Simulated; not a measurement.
# EuGa4: which magnetic order is lowest

Wanted: the moments of EuGa4 and the energy of each order that was tried.

Calculated with an electronic-structure code; PBEsol with U = 6 eV on Eu f; plane-wave spin-polarised DFT, collinear, default PAW files, self-consistent single point.

The experiments to compare with:

“Magnetic structure of divalent europium compound EuGa4 studied by single crystal time-of-flight neutron diffraction” (2016, arxiv:1607.02239) reports for EuGa4, BaAl4-type tetragonal, by single-crystal TOF neutron diffraction refinement (Ga self-flux grown single crystal, 4.5 K): moment (ordered moment per Eu, within the basal plane) 6.4 ± 0.2 μB [measured at 4.5 K, not extrapolated to zero; Eu2+ form factor assumed, two-domain model …].

The database entry behind the starting cell differs from later determinations by our own check (about 0.5 % long), so it need not match the best structure at ambient conditions.

### Step 1. Set-up

The structure is tetragonal, space group I4/mmm (No. 139). The conventional cell has a = 4.420 Å, b = 4.420 Å, c = 10.720 Å, α = 90.00°, β = 90.00°, γ = 90.00°. Nearest to Eu lie 16 Ga at 3.38 to 3.47 Å. Nearest to Ga lie 8 Ga at 2.61 to 3.13 Å and 4 Eu at 3.47 Å. Ga has 5 Ga at 2.57 to 2.61 Å and 4 Eu at 3.38 Å nearest. Farther neighbours are not listed.

Coordinates:

```cif
data_structure
_symmetry_space_group_name_H-M 'I4/mmm'
_symmetry_Int_Tables_number 139
_cell_length_a 4.4200
_cell_length_b 4.4200
_cell_length_c 10.7200
_cell_angle_alpha 90.000
_cell_angle_beta 90.000
_cell_angle_gamma 90.000
_cell_volume 209.43
loop_
_atom_site_label
_atom_site_type_symbol
_atom_site_symmetry_multiplicity
_atom_site_Wyckoff_symbol
_atom_site_fract_x
_atom_site_fract_y
_atom_site_fract_z
_atom_site_occupancy
Eu1 Eu 2 a 0.00000 0.00000 0.00000 1
Ga1 Ga 4 d 0.00000 0.50000 0.25000 1
Ga2 Ga 4 e 0.00000 0.00000 0.38000 1
```

### Step 2. Run 1 (ferro +)

The density is converged from the given moments; the state reached depends on that start.

All moments start parallel, the simplest order.

File input.yaml:

```yaml
crystal:
  lattice:
    - [-2.21, 2.21, 5.36]
    - [2.21, -2.21, 5.36]
    - [2.21, 2.21, -5.36]
  atoms:
    - { symbol: Eu, position: [0.0, 0.0, 0.0], spin: 7.0 }
    - { symbol: Ga, position: [0.75, 0.25, 0.5] }
    - { symbol: Ga, position: [0.25, 0.75, 0.5] }
    - { symbol: Ga, position: [0.38, 0.38, 0.0] }
    - { symbol: Ga, position: [0.62, 0.62, 0.0] }
magnetization:
  spin_polarized: true
kpoints:
  mp_grid: { grid: [14, 14, 14] }
hamiltonian:
  xc: pbesol
  hubbard: { sites: [{ species: Eu, l: f, u_eff: 6.0 }] }
scf:
  occupations: { method: fermi_dirac, width: 0.15 }
  lower_state_search: "off"
checkpoint:
  write: ground.run
  compress: false
  write_wavefunctions: false
  write_every: 100000
```

Run with:

```
$ dft run input.yaml --threads 4 --pin off --max-ram 8192MiB --backend cpu --events-out ev --progress --plain --runs-dir out
```

Numbers of over 12 decimals in the logs are rounded to 6 here.

The program printed:

```text
Eu: projections on atomic orbitals take those of the free atom [Kr 4d10] 4f7 5s2 5p6 5d0 6s2, of charge +0.00 (hamiltonian.pseudopotentials.projection_atoms); the dataset's partial waves leave at most 1.0e-3 of an orbital's norm unspanned inside its sphere
Ga: projections on atomic orbitals take those of the free atom [Ar] 3d10 4s2 4p1, of charge +0.00 (hamiltonian.pseudopotentials.projection_atoms); the dataset's partial waves leave at most 1.1e-6 of an orbital's norm unspanned inside its sphere
band count auto-derived: 47, from the close of a first SCF at 46 (N_el = 69.0; filled up to band 35; 46 by the electrons, moments and atoms)
Engine: dft, aarch64-unknown-linux-gnu
Pseudopotentials: kind: paw
Pseudopotential: Eu, paw, valence charge 17, recommended cutoff 420 eV (normal), Eu.paw
Pseudopotential: Ga, paw, valence charge 13, recommended cutoff 420 eV (normal), Ga.paw
Functional definition: PBEsol
  exchange = pbesol_x
  correlation = pbesol_c
Crystal: 5 atoms, lattice volume = 104.715 Å³
Basis set: ecut = 420 eV, 2081 PW (Γ)
Bands: 46, of which v1, the nominal top of the filled ones, is band 35 counted from 1 (34 counted from 0)
Symmetry: 16 space group operations
Space group: I4/mmm (ITA 139), of the structure as read, at distance tolerance 4.7e-5 Å
Magnetic group: BNS 139.531 (UNI 1191), of the structure as read, at distance tolerance 4.7e-5 Å
k-points: 244 of 2744
Non-local potential: Eu, projectors of the file, l = 0: 3, l = 1: 2, l = 2: 2, l = 3: 3
Non-local potential: Ga, projectors of the file, l = 0: 2, l = 1: 2, l = 2: 3, l = 3: 1
PAW form: soft (Blöchl's): semilocal exchange-correlation on the pseudo side does not see the compensation charge
PAW frozen core: Eu, regenerated for the run's functional, and the local potential with it (the file was generated under x = pbe(κ = 0.804, μ = 0.219515), c = pbe(β = 0.066725))
PAW frozen core: Ga, regenerated for the run's functional, and the local potential with it (the file was generated under x = pbe(κ = 0.804, μ = 0.219515), c = pbe(β = 0.066725))
PAW one-centre angular grid: Eu, 590 points (default); XC on 64 Gauss nodes
PAW one-centre angular grid: Ga, 590 points (default); XC on 64 Gauss nodes
Initial density: superposition of atomic densities (chi_scale 0.1, normalization cell)
Starting moments: Σ|m| = 7 μB on 1 of 5 sites
Initial wavefunctions: pseudopotential atomic-orbital guess
Functional: x = pbesol(κ = 0.804, μ = 0.123457), c = pbesol(β = 0.046)
SCF iter   1: F=—  HF=-23637.578338 eV  |F-HF|=—  |Δ(HF+E_count)|=         —  Δρ=1.99e-1 (↑1.99e-1 ↓1.52e-1)  dr2=2.91e0  dr2_m=2.94e1  M=7.292 μB ∫|m|=7.501 μB  β_m=1.00  ethr=3.10e-3  ⟨swp⟩=5.9  Hψ=90863  notcnv=0
preconditioner: auto → Kerker (q_TF=auto, 2.545 Å⁻¹)  [metal: Δε(μ)=0.003 eV  Ē_g=14.772 eV  σ=0.150 eV  W_gap=0.01  n_scr=32 (ndim 8)  ℏωp=29.7 eV  f_vac=0.000  D(μ)=1.53/eV (n_scr^D=10)]
spin=Collinear: Kerker preconditioning applied to the charge; magnetization (m = ρ↑ − ρ↓) channel mixes plain (no charge-response kernel on spin).
SCF iter   2: F=—  HF=-23630.492159 eV  |F-HF|=—  |Δ(HF+E_count)|=    7.09e0  Δρ=3.62e-2 (↑3.62e-2 ↓1.71e-2)  dr2=7.94e-1  dr2_m=5.45e-1  M=7.098 μB ∫|m|=7.319 μB  β_m=1.00  ethr=3.10e-3  ⟨swp⟩=3.2  Hψ=59649  notcnv=0  defer=921
SCF iter   3: F=—  HF=-23633.211232 eV  |F-HF|=—  |Δ(HF+E_count)|=    2.72e0  Δρ=8.73e-3 (↑8.73e-3 ↓6.10e-3)  dr2=1.51e-1  dr2_m=7.72e-3  M=7.047 μB ∫|m|=7.237 μB  β_m=1.00  ethr=1.15e-3  ⟨swp⟩=3.6  Hψ=59651  notcnv=0  defer=1182
SCF iter   4: F=—  HF=-23636.052483 eV  |F-HF|=—  |Δ(HF+E_count)|=    2.84e0  Δρ=5.74e-3 (↑5.74e-3 ↓2.53e-3)  dr2=1.44e-2  dr2_m=1.29e-2  M=7.031 μB ∫|m|=7.205 μB  β_m=0.30  ethr=2.18e-4  ⟨swp⟩=2.8  Hψ=45656  notcnv=0  defer=1202
SCF iter   5: F=—  HF=-23637.996537 eV  |F-HF|=—  |Δ(HF+E_count)|=    1.94e0  Δρ=4.30e-3 (↑1.78e-3 ↓4.30e-3)  dr2=9.56e-3  dr2_m=7.87e-3  M=7.036 μB ∫|m|=7.205 μB  β_m=1.00  ethr=2.09e-5  ⟨swp⟩=2.8  Hψ=46696  notcnv=0  defer=1204
SCF iter   6: F=—  HF=-23638.727120 eV  |F-HF|=—  |Δ(HF+E_count)|=   7.31e-1  Δρ=1.77e-3 (↑1.11e-3 ↓1.77e-3)  dr2=2.80e-3  dr2_m=1.30e-3  M=7.033 μB ∫|m|=7.198 μB  β_m=1.00  ethr=1.39e-5  ⟨swp⟩=2.3  Hψ=42165  notcnv=0  defer=1202
SCF iter   7: F=—  HF=-23639.078074 eV  |F-HF|=—  |Δ(HF+E_count)|=   3.51e-1  Δρ=1.33e-3 (↑1.33e-3 ↓7.41e-4)  dr2=4.98e-4  dr2_m=9.82e-4  M=7.031 μB ∫|m|=7.196 μB  β_m=0.30  ethr=4.05e-6  ⟨swp⟩=2.5  Hψ=44745  notcnv=0  defer=1195
SCF iter   8: F=—  HF=-23639.203469 eV  |F-HF|=—  |Δ(HF+E_count)|=   1.25e-1  Δρ=9.46e-4 (↑6.78e-4 ↓9.46e-4)  dr2=2.16e-4  dr2_m=5.55e-4  M=7.033 μB ∫|m|=7.198 μB  β_m=1.00  ethr=7.21e-7  ⟨swp⟩=2.5  Hψ=41135  notcnv=0  defer=1189
SCF iter   9: F=—  HF=-23639.267075 eV  |F-HF|=—  |Δ(HF+E_count)|=   6.36e-2  Δρ=1.19e-3 (↑1.19e-3 ↓2.61e-4)  dr2=7.91e-4  dr2_m=4.81e-4  M=7.032 μB ∫|m|=7.197 μB  β_m=0.30  ethr=3.13e-7  ⟨swp⟩=3.0  Hψ=51226  notcnv=0  defer=1190
SCF iter  10: F=—  HF=-23639.295314 eV  |F-HF|=—  |Δ(HF+E_count)|=   2.82e-2  Δρ=5.87e-4 (↑5.87e-4 ↓3.21e-4)  dr2=7.19e-5  dr2_m=1.91e-4  M=7.033 μB ∫|m|=7.198 μB  β_m=0.30  ethr=3.13e-7  ⟨swp⟩=2.2  Hψ=38702  notcnv=0  defer=1183
[...]
SCF iter  12: F=—  HF=-23639.317643 eV  |F-HF|=—  |Δ(HF+E_count)|=   7.80e-3  Δρ=1.09e-4 (↑6.78e-5 ↓1.09e-4)  dr2=3.64e-6  dr2_m=7.04e-6  M=7.034 μB ∫|m|=7.199 μB  β_m=0.30  ethr=1.16e-9  ⟨swp⟩=3.5  Hψ=61186  notcnv=0  defer=1189
Mixer restart at iter 12: flushing history
spin-set hold released at iteration 12 (settled: charge residual and site-moment steps within their bounds): the magnetisation degrees of freedom join the quasi-Newton model from the next iteration; the mixer history was flushed
SCF iter  13: F=—  HF=-23639.321031 eV  |F-HF|=—  |Δ(HF+E_count)|=   3.39e-3  Δρ=1.34e-4 (↑8.89e-5 ↓1.34e-4)  dr2=3.68e-6  dr2_m=1.16e-5  M=7.033 μB ∫|m|=7.199 μB  β_m=0.65  ethr=1.16e-9  ⟨swp⟩=3.1  Hψ=55816  notcnv=0  defer=1188
SCF iter  14: F=—  HF=-23639.324469 eV  |F-HF|=—  |Δ(HF+E_count)|=   3.44e-3  Δρ=1.53e-4 (↑1.53e-4 ↓7.09e-5)  dr2=5.36e-6  dr2_m=1.20e-5  M=7.033 μB ∫|m|=7.198 μB  β_m=0.76  ethr=1.16e-9  ⟨swp⟩=4.0  Hψ=62979  notcnv=0  defer=1188
SCF iter  15: F=—  HF=-23639.324471 eV  |F-HF|=—  |Δ(HF+E_count)|=   1.96e-6  Δρ=2.72e-5 (↑2.72e-5 ↓2.61e-5)  dr2=2.01e-6  dr2_m=1.36e-7  M=7.033 μB ∫|m|=7.198 μB  β_m=0.69  ethr=1.16e-9  ⟨swp⟩=2.5  Hψ=40843  notcnv=0  defer=1188
SCF iter  16: F=—  HF=-23639.324470 eV  |F-HF|=—  |Δ(HF+E_count)|=   1.24e-6  Δρ=1.12e-5 (↑1.12e-5 ↓8.17e-6)  dr2=1.52e-8  dr2_m=8.84e-8  M=7.033 μB ∫|m|=7.198 μB  β_m=0.78  ethr=1.45e-10  ⟨swp⟩=8.2  Hψ=102040  notcnv=0
SCF iter  17: F=-23639.324470 eV  HF=-23639.324470 eV  |F-HF|=1.58e-8  |Δ(HF+E_count)|=   1.03e-7  Δρ=3.62e-6 (↑3.62e-6 ↓3.23e-6)  dr2=1.81e-9  dr2_m=1.11e-8  M=7.033 μB ∫|m|=7.198 μB  ethr=2.20e-11  ⟨swp⟩=4.0  Hψ=60037  notcnv=0
SCF 1, on 46 bands, converged in 17 iterations: F = -23639.324470 eV; the run's SCF on all bands comes behind
  greatest PAW one-centre occupation: 1.000 electrons in one spin orbital (limit 2), on the Eu atom at site 0 (counted from 0), in its partial waves of l = 0
The result of the SCF on 46 bands, without forces or a stress, told ahead of the SCF on all bands, whose result is the run's:
SCF converged after 17 iterations
Magnetization: 7.0333 μB (38.0167 up, 30.9833 down)
Absolute magnetization: 7.1943 μB (∫|ρ↑−ρ↓|, with the PAW one-centre terms)
Spin contamination: 0.0980 ħ² per cell (⟨S²⟩ above its minimum at these occupations)
Per-site moments (μB) at R_I (Å): [(6.944914, 1.394166), (-0.011411, 1.077740), (-0.011411, 1.077740), (-0.013269, 1.061280), (-0.013269, 1.061280)]
Free energy (F): -23639.324470 eV
Harris-Foulkes:  -23639.324470 eV  (|F-HF|=1.58e-8)
Internal energy: -23639.221805 eV  (E = F + TS)
E sigma→0 (E₀):  -23639.273138 eV
Entropy (-TS):   -0.102665 eV (-20.533 meV/atom)
Fermi energy:    10.702056 eV
--- Per-component energies (eV) ---
  E_band       = -122.685803
  E_kinetic    = 813.744337
  E_local      = -9220.989403  (includes V_loc(G=0)·N_el)
  E_nonlocal   = 2177.893356
  E_hartree    = 4210.992920
  E_xc         = -451.483538
  E_vxc        = -436.421058  (∫ρ·V_xc dr)
  E_hubbard    = 0.136932  (on-site DFT+U / exact-exchange correction)
  E_vhub       = -20.649752  (the Hubbard potential's part of the band-sum identity)
  E_paw        = -14079.656577  (= ΣΔE_a)
  E_vpaw       = -1858.248922  (= ΣTr[D̂ρ^β])
  E_aug_tail   = -0.000450  (compensation charges beyond the density's cutoff)
  E_ewald      = -7093.898124
  E_core_change = 4.038742  (= ΣΔE_core)
  E_smearing   = -0.102665  (= −TS)
  E_closure    = -0.000000  (closes the sum)
  Σ components = -23639.324470   (vs F -23639.324470, Δ=0.00e0)
--- Band table (eV; the first three rows and the last of 488) ---
  k-point 0 ↑: bands = [... 31 lower, 8.3465, 8.4159, 8.4159, 8.4344, 8.4660, 8.8010, 10.2561, 11.4806, ... 7 higher]
  k-point 1 ↑: bands = [... 31 lower, 8.3746, 8.4138, 8.4167, 8.4506, 8.4876, 9.3925, 9.9542, 10.8312, ... 7 higher]
  k-point 2 ↑: bands = [... 31 lower, 8.4079, 8.4178, 8.4244, 8.4571, 8.5299, 9.4695, 9.8605, 10.6089, ... 7 higher]
  k-point 243 ↓: bands = [... 31 lower, 12.0805, 12.2739, 12.2739, 13.2854, 13.3002, 14.6052, 14.6052, 14.8033, ... 7 higher]
Bands: 47, of which v1, the nominal top of the filled ones, is band 35 counted from 1 (34 counted from 0)
Initial density: handed on by an earlier stage of this run
Starting moments: Σ|m| = 7 μB on 1 of 5 sites; this step starts from the density that it was given
iter 1 solved again at ethr=4.00e-9 eV; its pass at ethr=3.10e-3 eV (dr2=2.76e-6 eV) is discarded
SCF iter   1: F=—  HF=-23639.324470 eV  |F-HF|=—  |Δ(HF+E_count)|=         —  Δρ=3.60e-6 (↑3.60e-6 ↓3.19e-6)  dr2=1.79e-9  dr2_m=1.09e-8  M=7.033 μB ∫|m|=7.198 μB  β_m=0.30  ethr=4.00e-9  ⟨swp⟩=4.5  Hψ=173150  notcnv=0
preconditioner: auto → Kerker (q_TF=auto, 2.545 Å⁻¹)  [metal: Δε(μ)=0.002 eV  Ē_g=16.259 eV  σ=0.150 eV  W_gap=0.00  n_scr=32 (ndim 8)  ℏωp=29.7 eV  f_vac=0.000  D(μ)=1.36/eV (n_scr^D=2)]
spin=Collinear: Kerker preconditioning applied to the charge; magnetization (m = ρ↑ − ρ↓) channel mixes plain (no charge-response kernel on spin).
SCF iter   2: F=-23639.324470 eV  HF=-23639.324470 eV  |F-HF|=8.08e-9  |Δ(HF+E_count)|=   1.27e-7  Δρ=2.75e-6 (↑2.75e-6 ↓2.42e-6)  dr2=1.37e-9  dr2_m=6.29e-9  M=7.033 μB ∫|m|=7.198 μB  ethr=2.60e-12  ⟨swp⟩=8.1  Hψ=88206  notcnv=0
SCF 2 converged in 2 iterations: F = -23639.324470 eV  dr2 = 1.37e-9
SCF converged after 19 iterations (17 of them on 46 bands)
Magnetization: 7.0333 μB (38.0167 up, 30.9833 down)
Absolute magnetization: 7.1943 μB (∫|ρ↑−ρ↓|, with the PAW one-centre terms)
Spin contamination: 0.0980 ħ² per cell (⟨S²⟩ above its minimum at these occupations)
Per-site moments (μB) at R_I (Å): [(6.944915, 1.394166), (-0.011411, 1.077740), (-0.011411, 1.077740), (-0.013269, 1.061280), (-0.013269, 1.061280)]
Free energy (F): -23639.324470 eV
Harris-Foulkes:  -23639.324470 eV  (|F-HF|=8.08e-9)
Internal energy: -23639.221805 eV  (E = F + TS)
E sigma→0 (E₀):  -23639.273138 eV
Entropy (-TS):   -0.102665 eV (-20.533 meV/atom)
Fermi energy:    10.702056 eV
--- Per-component energies (eV) ---
  E_band       = -122.686038
  E_kinetic    = 813.744365
  E_local      = -9220.989630  (includes V_loc(G=0)·N_el)
  E_nonlocal   = 2177.893243
  E_hartree    = 4210.993129
  E_xc         = -451.483539
  E_vxc        = -436.421058  (∫ρ·V_xc dr)
  E_hubbard    = 0.136931  (on-site DFT+U / exact-exchange correction)
  E_vhub       = -20.649767  (the Hubbard potential's part of the band-sum identity)
  E_paw        = -14079.656472  (= ΣΔE_a)
  E_vpaw       = -1858.248901  (= ΣTr[D̂ρ^β])
  E_aug_tail   = -0.000450  (compensation charges beyond the density's cutoff)
  E_ewald      = -7093.898124
  E_core_change = 4.038742  (= ΣΔE_core)
  E_smearing   = -0.102665  (= −TS)
  E_closure    = -0.000000  (closes the sum)
  Σ components = -23639.324470   (vs F -23639.324470, Δ=0.00e0)
--- Band table (eV; the first three rows and the last of 488) ---
  k-point 0 ↑: bands = [... 31 lower, 8.3465, 8.4159, 8.4159, 8.4344, 8.4660, 8.8010, 10.2561, 11.4806, ... 8 higher]
  k-point 1 ↑: bands = [... 31 lower, 8.3746, 8.4138, 8.4167, 8.4506, 8.4876, 9.3925, 9.9542, 10.8312, ... 8 higher]
  k-point 2 ↑: bands = [... 31 lower, 8.4079, 8.4178, 8.4244, 8.4571, 8.5299, 9.4695, 9.8605, 10.6089, ... 8 higher]
  k-point 243 ↓: bands = [... 31 lower, 12.0805, 12.2739, 12.2739, 13.2854, 13.3002, 14.6052, 14.6052, 14.8034, ... 8 higher]
Occupation matrices written to <dir>
```

Wall time 91 s (4 threads of Arm Neoverse V2, shared host); peak memory 2.1 GiB; 5.7 min of CPU time.

Site moment by atom:

| atom | site moment (μB) |
| --- | --- |
| Eu1 | 6.94 |
| Ga2 | -0.01 |
| Ga3 | -0.01 |
| Ga4 | -0.01 |
| Ga5 | -0.01 |

The run ends ferromagnetic, with moments up to 6.94 μB.

### Step 3. Start 2: antiferro q=(0,0,1/2) +−

Wavevectors q are in fractions of the reciprocal vectors of the first cell as typed.

Now an order with opposed moments, at the same cutoff and smearing.

The cell is doubled to 10 atoms to hold this order.

input.yaml, the sections that differ from step 2:

```yaml
crystal:
  lattice:
    - [-2.21, 2.21, 5.36]
    - [2.21, -2.21, 5.36]
    - [4.42, 4.42, -10.72]
  atoms:
    - { symbol: Eu, position: [0.0, 0.0, 0.0], spin: 7.0 }
    - { symbol: Eu, position: [0.0, 0.0, 0.5], spin: -7.0 }
    - { symbol: Ga, position: [0.75, 0.25, 0.25] }
    - { symbol: Ga, position: [0.75, 0.25, 0.75] }
    - { symbol: Ga, position: [0.25, 0.75, 0.25] }
    - { symbol: Ga, position: [0.25, 0.75, 0.75] }
    - { symbol: Ga, position: [0.38, 0.38, 0.0] }
    - { symbol: Ga, position: [0.38, 0.38, 0.5] }
    - { symbol: Ga, position: [0.62, 0.62, 0.0] }
    - { symbol: Ga, position: [0.62, 0.62, 0.5] }
kpoints:
  mp_grid: { grid: [14, 14, 7] }
# magnetization, hamiltonian, scf, checkpoint: as in step 2
```

The program printed:

```text
[...]
Crystal: 10 atoms, lattice volume = 209.430 Å³
Basis set: ecut = 420 eV, 4107 PW (Γ)
Bands: 92, of which v1, the nominal top of the filled ones, is band 69 counted from 1 (68 counted from 0)
Symmetry: 8 space group operations
[...]
k-points: 228 of 1372
[...]
Starting moments: Σ|m| = 14 μB on 2 of 10 sites
Starting magnetic order: antiferromagnet; a translation exchanges its spin sublattices: spin-degenerate at every k-point
[...]
SCF iter   1: F=—  HF=-47275.252799 eV  |F-HF|=—  |Δ(HF+E_count)|=         —  Δρ=1.77e-1 (↑1.77e-1 ↓1.77e-1)  dr2=5.87e0  dr2_m=5.88e1  M=0.000 μB ∫|m|=14.964 μB  β_m=1.00  ethr=3.10e-3  ⟨swp⟩=5.6  Hψ=87605  notcnv=0  defer=17
[...]
SCF iter  17: F=-47278.648349 eV  HF=-47278.648349 eV  |F-HF|=3.99e-8  |Δ(HF+E_count)|=   1.63e-8  Δρ=4.66e-6 (↑4.66e-6 ↓4.66e-6)  dr2=4.04e-8  dr2_m=3.33e-8  M=0.000 μB ∫|m|=14.332 μB  ethr=7.25e-11  ⟨swp⟩=15.2  Hψ=93238  notcnv=0
SCF 1, on 92 bands, converged in 17 iterations: F = -47278.648349 eV; the run's SCF on all bands comes behind
[...]
SCF converged after 17 iterations
Magnetization: 0.0000 μB (69.0000 up, 69.0000 down)
Absolute magnetization: 14.3367 μB (∫|ρ↑−ρ↓|, with the PAW one-centre terms)
[...]
Per-site moments (μB) at R_I (Å): [(6.949797, 1.394166), (-6.949797, 1.394166), (1.1450093980466504e-16, 1.077740), (-3.3658092055615825e-16, 1.077740), (-1.3819776835294773e-16, 1.077740), (-9.291705810436535e-17, 1.077740), (0.00124462, 1.061280), (-0.00124462, 1.061280), (0.00124462, 1.061280), (-0.00124462, 1.061280)]
Free energy (F): -47278.648349 eV
[...]
Internal energy: -47278.443024 eV  (E = F + TS)
E sigma→0 (E₀):  -47278.545687 eV
Entropy (-TS):   -0.205325 eV (-20.533 meV/atom)
Fermi energy:    10.702249 eV
[...]
--- Band table (eV; the first three rows and the last of 456) ---
  k-point 0 ↑: bands = [... 65 lower, 8.4974, 8.6594, 8.7080, 10.4271, 11.4419, 11.4487, 11.7862, 12.0079, ... 19 higher]
  k-point 1 ↑: bands = [... 65 lower, 8.5123, 8.6500, 9.3228, 10.0824, 10.8227, 11.9109, 11.9850, 12.1797, ... 19 higher]
  k-point 2 ↑: bands = [... 65 lower, 8.5515, 8.5946, 9.5753, 9.8617, 10.5889, 11.6829, 12.4511, 12.7083, ... 19 higher]
  k-point 227 ↓: bands = [... 65 lower, 9.4725, 9.5307, 10.1144, 10.1442, 11.5377, 11.6765, 11.8499, 12.1019, ... 19 higher]
Bands: 94, of which v1, the nominal top of the filled ones, is band 69 counted from 1 (68 counted from 0)
[...]
SCF iter   2: F=-47278.648349 eV  HF=-47278.648349 eV  |F-HF|=2.85e-9  |Δ(HF+E_count)|=   3.10e-8  Δρ=2.33e-6 (↑2.33e-6 ↓2.33e-6)  dr2=7.43e-9  dr2_m=9.56e-9  M=0.000 μB ∫|m|=14.332 μB  ethr=2.95e-11  ⟨swp⟩=9.3  Hψ=80698  notcnv=0
SCF 2 converged in 2 iterations: F = -47278.648349 eV  dr2 = 7.43e-9
SCF converged after 19 iterations (17 of them on 92 bands)
Magnetization: 0.0000 μB (69.0000 up, 69.0000 down)
Absolute magnetization: 14.3367 μB (∫|ρ↑−ρ↓|, with the PAW one-centre terms)
[...]
Per-site moments (μB) at R_I (Å): [(6.949807, 1.394166), (-6.949807, 1.394166), (-5.85761289907544e-17, 1.077740), (-1.2248003400837301e-16, 1.077740), (-3.113412389686423e-17, 1.077740), (-1.8152505580942465e-16, 1.077740), (0.00124462, 1.061280), (-0.00124462, 1.061280), (0.00124462, 1.061280), (-0.00124462, 1.061280)]
Free energy (F): -47278.648349 eV
[...]
Internal energy: -47278.443025 eV  (E = F + TS)
E sigma→0 (E₀):  -47278.545687 eV
Entropy (-TS):   -0.205325 eV (-20.532 meV/atom)
Fermi energy:    10.702246 eV
[...]
--- Band table (eV; the first three rows and the last of 456) ---
  k-point 0 ↑: bands = [... 65 lower, 8.4973, 8.6593, 8.7080, 10.4271, 11.4419, 11.4487, 11.7862, 12.0079, ... 21 higher]
  k-point 1 ↑: bands = [... 65 lower, 8.5122, 8.6500, 9.3228, 10.0824, 10.8227, 11.9109, 11.9850, 12.1797, ... 21 higher]
  k-point 2 ↑: bands = [... 65 lower, 8.5514, 8.5945, 9.5753, 9.8617, 10.5889, 11.6829, 12.4511, 12.7083, ... 21 higher]
  k-point 227 ↓: bands = [... 65 lower, 9.4725, 9.5307, 10.1144, 10.1442, 11.5376, 11.6765, 11.8499, 12.1019, ... 21 higher]
Occupation matrices written to <dir>
```

It took 3.4 min on 4 threads; peak memory 6 GiB; 14 min of CPU time.

(Continued in part 2 of 2.)

[Logs and program files are shortened in this print: banners, set-up blocks, solver, clock and traceback lines can be left out without a mark of their own.]

[Logs are printed without paths, hosts, clocks, repeated set-up lines and the standing remarks that a program may print on its own settings, such as how far it seeks lower states.]

[Hosts, paths, dates, database ids (printed as entryN), source tags and the programs' standing remarks are cut or masked in the printed files.]

[Where a cell is said to come from a database of computed structures, the database is the Materials Project.]
